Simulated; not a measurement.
# Quasiparticle gap of As2S3 (layers cut from the bulk crystal), part 2 of 2

How far does one-shot GW move the PBE gap of As2S3 (layers cut from the bulk crystal)?

PBE, then G0W0 on it, plane waves, PAW. Known limits of the many-body steps: not at the basis limit; coarse mesh for a sheet; no spin-orbit coupling.

So far. Step 3 (The PBE band structure): The gap is indirect, with the least direct gap 0.03 eV higher.

### 4. One-shot GW

Now the one-shot GW correction: screening in the RPA, then the self-energy of the levels asked for. This step takes PAW set soft_1 files.

This step: G0W0 on PBE, plane waves, PAW; PAW set soft_1.

The input, input.yaml:

```yaml
crystal:
  lattice:
    - [5.8670949069, -0.0055456999, 0.0]
    - [0.0131531213, 8.6120453409, 0.0]
    - [0.0, 0.0, 28.3]
  atoms:
    - { symbol: S, position: [0.3059733602, 0.7711506235, 0.4548372078] }
    - { symbol: S, position: [0.0618591144, 0.270539523, 0.4552225874] }
    - { symbol: As, position: [0.9578112768, 0.8769933328, 0.4720284003] }
    - { symbol: As, position: [0.4099828335, 0.376512334, 0.4722576908] }
    - { symbol: S, position: [0.8056826654, 0.6475102127, 0.4987652584] }
    - { symbol: S, position: [0.5620317576, 0.1475689086, 0.4995567702] }
    - { symbol: As, position: [0.4656035102, 0.7323182814, 0.5275858477] }
    - { symbol: As, position: [0.9030887977, 0.2315797138, 0.5280450247] }
    - { symbol: S, position: [0.0153490703, 0.9834420927, 0.5451627922] }
    - { symbol: S, position: [0.3521391439, 0.4848432675, 0.5451068032] }
  periodic: [true, true, false]
kpoints:
  mp_grid: { grid: [2, 2, 1] }
hamiltonian:
  xc: pbe
  pseudopotentials: { kind: paw, paw: { folder: soft_1 } }
scf:
  occupations: { method: fixed }
  convergence: { dr2_threshold: 1.0e-10 }
gw:
  n_empty_bands: 980
  ecut_chi: 45.0
  qp_bands: [v3, c3]
  qp_kpoints: band_edges
  screening: { model: contour_deformation }
```

Launch:

```
> dft run input.yaml --threads 4 --pin off --max-ram 17510MiB --backend cpu --events-out ev --progress --plain --runs-dir out
```

Numbers of over 12 decimals in the logs are rounded to 6 here.

Log:

```text
[...]
Crystal: 10 atoms, lattice volume = 1429.936 Å³
Basis set: ecut = 420 eV, 27981 PW (Γ)
Bands: 58, of which v1, the nominal top of the filled ones, is band 48 counted from 1 (47 counted from 0)
Symmetry: 1 space group operations
[...]
k-points: 4
[...]
SCF iter   1: F=—  HF=-24839.689636 eV  |F-HF|=—  |Δ(HF+E_count)|=         —  Δρ=1.68e-2  dr2=5.62e0  ethr=3.10e-3  ⟨swp⟩=7.5  Hψ=1008  notcnv=0  defer=32
[...]
SCF iter  14: F=-24838.227739 eV  HF=-24838.227739 eV  |F-HF|=2.00e-10  |Δ(HF+E_count)|=  2.95e-10  Δρ=5.68e-8  dr2=8.65e-11  ethr=1.00e-12  ⟨swp⟩=18.2  Hψ=1082  notcnv=0
SCF 1 converged in 14 iterations: F = -24838.227739 eV  dr2 = 8.65e-11
[...]
G₀W₀ screening: q 1/4
[... further progress lines ...]
[...]
SCF converged after 14 iterations
Free energy (F): -24838.227739 eV
[...]
Internal energy: -24838.227739 eV  (E = F + TS)
E sigma→0 (E₀):  -24838.227739 eV
Fermi energy:    -5.654421 eV
[...]
--- Band table (eV) ---
  k-point 0: bands = [... 44 lower, -6.6358, -6.4065, -5.9776, -5.7992, -3.1917, -3.0025, -2.7928, -2.6565, ... 6 higher]
  k-point 1: bands = [... 44 lower, -6.2278, -6.2232, -5.9358, -5.9303, -3.1369, -3.1293, -2.7950, -2.7896, ... 6 higher]
  k-point 2: bands = [... 44 lower, -6.5861, -6.4444, -6.0336, -5.6544, -3.4439, -3.0695, -2.9182, -2.6059, ... 6 higher]
  k-point 3: bands = [... 44 lower, -6.6195, -6.6189, -6.0198, -6.0158, -3.3026, -3.2972, -2.9476, -2.9447, ... 6 higher]
  ° read free of the cell's end (the report's vacuum.weakly_bound_levels)
--- G₀W₀: contour deformation, 6 samples at zero and on the imaginary axis and 1 off it, 4 q-points, 980 empty bands' worth ---
  eigenvalues of the whole cell's RPA ε∞ on this k-mesh (on a slab, of 1 + 4πα/V) = 1.1332, 1.9842, 1.9886; static W/v taken at q = 0 is 0.667169
  gw.qp_kpoints: band_edges: 4 of 4 stored k-points solved, in 1 pass; an edge of the gap read off the rows below is read off those points alone
    ik  band        ε_KS         Σx   Σc(E_QP)       V_xc       Z   E_QP_lin       E_QP  E_QP is
     0    46     -6.4065   -17.4676     2.3959   -14.4316  0.7272    -7.0593    -7.0465  root
     0    47     -5.9776   -17.6433     2.2815   -14.7721  0.7317    -6.5773    -6.5673  root
     0    48     -5.7992   -17.5113     1.9834   -14.9928  0.7385    -6.3416    -6.3342  root
     0    49     -3.1917    -8.5571    -3.0487   -12.6218  0.7677    -2.1484    -2.1758  root
     0    50     -3.0025    -9.0431    -3.1107   -13.1900  0.7607    -1.9379    -1.9663  root
     0    51     -2.7928    -8.4623    -3.2372   -12.7547  0.7587    -1.7051    -1.7376  root
     1    46     -6.2232   -17.7620     2.2052   -14.9803  0.7347    -6.8088    -6.7997  root
     1    47     -5.9358   -17.5657     2.1301   -14.8730  0.7357    -6.5071    -6.4984  root
     1    48     -5.9303   -17.5657     2.1244   -14.8795  0.7358    -6.5007    -6.4920  root
     1    49     -3.1369    -8.8354    -3.1325   -12.9992  0.7646    -2.0779    -2.1056  root
     1    50     -3.1293    -8.8477    -3.1356   -13.0163  0.7646    -2.0685    -2.0964  root
     1    51     -2.7950    -8.5869    -3.1483   -12.7994  0.7623    -1.6972    -1.7308  root
     2    46     -6.4444   -17.3908     2.0840   -14.7247  0.7351    -7.0361    -7.0265  root
     2    47     -6.0336   -17.9913     2.4039   -15.0024  0.7294    -6.6285    -6.6186  root
     2    48     -5.6544   -17.8630     2.2122   -15.0926  0.7352    -6.2209    -6.2126  root
     2    49     -3.4439    -8.6087    -3.0654   -12.7369  0.7666    -2.3513    -2.3811  root
     2    50     -3.0695    -9.1780    -3.1531   -13.4111  0.7628    -1.9586    -1.9895  root
     2    51     -2.9182    -8.6394    -3.2408   -12.9211  0.7628    -1.8478    -1.8772  root
     3    46     -6.6189   -17.3092     2.3568   -14.3193  0.7278    -7.2647    -7.2520  root
     3    47     -6.0198   -17.7641     2.3646   -14.8031  0.7291    -6.6268    -6.6162  root
     3    48     -6.0158   -17.7694     2.3695   -14.8025  0.7290    -6.6238    -6.6131  root
     3    49     -3.3026    -9.1149    -3.0625   -13.2352  0.7662    -2.2158    -2.2448  root
     3    50     -3.2972    -9.1286    -3.0620   -13.2488  0.7661    -2.2100    -2.2390  root
     3    51     -2.9476    -8.6914    -3.1889   -12.9305  0.7608    -1.8665    -1.8974  root
```

Run time: 14 min. Hardware: 4 threads of Arm Neoverse V1, shared host; peak memory 10 GiB.

This step gave:

```
bands summed                                 : 1028
plane waves in the screening matrix          : 993
q-points in the mesh                         : 4
G0W0 gap on the mesh                         : 3.831 eV
k of the valence top                         : -0.5, 0, 0
k of the conduction bottom                   : -0.5, 0, 0
starting gap on the mesh                     : 2.211 eV
Z at the valence top                         : 0.7352
Z at the conduction bottom                   : 0.7666
least direct G0W0 gap on the computed points : 3.831 eV
```

The gap on the mesh goes from 2.21 eV to 3.83 eV, a correction of +1.62 eV. Between the two edge states, bare exchange in place of the xc potential would open the gap by 6.90 eV, and correlation takes back 5.28 eV. The start differs from the 2.18 eV found before because this mesh misses an edge.

Limits: finite bands, cutoff and mesh; coarse mesh for a sheet; no spin-orbit coupling. v1 is the top filled band, c1 the lowest empty one. Levels before and after the correction, in eV, zero at the valence-band top of each column:

```tsv
	conduction bottom	valence top
Kohn-Sham	2.21	0.00
G0W0	3.83	0.00
```

```tsv
	level	occupation	energy (eV)
Kohn-Sham	(-0.5 0 0) v3	2	-0.790
Kohn-Sham	(-0.5 0 0) v2	2	-0.379
Kohn-Sham	(-0.5 0 0) v1	2	0.000
Kohn-Sham	(-0.5 0 0) c1	0	2.211
Kohn-Sham	(-0.5 0 0) c2	0	2.585
Kohn-Sham	(-0.5 0 0) c3	0	2.736
G0W0	(-0.5 0 0) v3	2	-0.814
G0W0	(-0.5 0 0) v2	2	-0.406
G0W0	(-0.5 0 0) v1	2	0.000
G0W0	(-0.5 0 0) c1	0	3.831
G0W0	(-0.5 0 0) c2	0	4.223
G0W0	(-0.5 0 0) c3	0	4.335
```

How the two edges are built up, in eV (the quasiparticle level is the starting level plus Σx plus Σc less Vxc):

```tsv
run	edge	start	Σx	Σc	Vxc	Z	QP
G0W0	valence top	-5.65	-17.86	2.21	-15.09	0.74	-6.21
G0W0	conduction bottom	-3.44	-8.61	-3.07	-12.74	0.77	-2.38
```

The mesh misses an edge: the PBE gap is 2.21 eV on it and 2.18 eV over path and its own mesh together. Taking the shift of +1.62 eV as rigid gives 3.80 eV for the zone.

### 5. Outcome

| Property | Result |
| --- | --- |
| PBE gap | 2.18 eV, indirect (only 35 meV under the direct gap) |
| G0W0 gap on the mesh | 3.83 eV, from k = (-0.500, 0.000, 0.000) to k = (-0.500, 0.000, 0.000) |
| G0W0 gap over the zone (rigid shift) | 3.80 eV |
| GW settings | 2×2×1 mesh, 980 empty bands, screening to 45 eV, PAW set soft_1 files |
| known limits | not at the basis limit; coarse mesh for a sheet; no spin-orbit coupling |

The correction moves the gap on the mesh from 2.21 eV to 3.83 eV (+1.62 eV): the valence edge shifts by −0.56 eV and the conduction edge by +1.06 eV on the run's own scale; in a sheet such absolute shifts are far from their band limit. Z is 0.74 and 0.77 at the edges, as usual for well-defined quasiparticles. The GW step took 14 min, about 12 times the 70 s of the PBE step. Bands and cutoff are finite, so the gap is not at the basis limit. The miss can reach some tenths of an eV and take either sign; the mesh is an error of its own. Mesh or cutoff lie under what a gap needs, so these runs test behaviour and cost; their gaps are not to be quoted. The mesh in the plane is coarse for a sheet; gap and any exciton binding can still move on denser ones. The many-body steps are scalar-relativistic: spin-orbit coupling is not in them.

[Paths, hosts, dates, memory and timing lines, banners, echoed tables and standing remarks are left out of the program output.]

[Logs are printed without paths, hosts, clocks, repeated set-up lines and the standing remarks that a program may print on its own settings, such as how far it seeks lower states.]

[Runs of the session that timed out or met a known fault of the program may be left out.]

[Cells called generated may have been cut or substituted from an entry of the Crystallography Open Database or the Materials Project.]

[Hosts, paths, dates, database ids (printed as entryN), source tags and the programs' standing remarks are cut or masked in the printed files.]
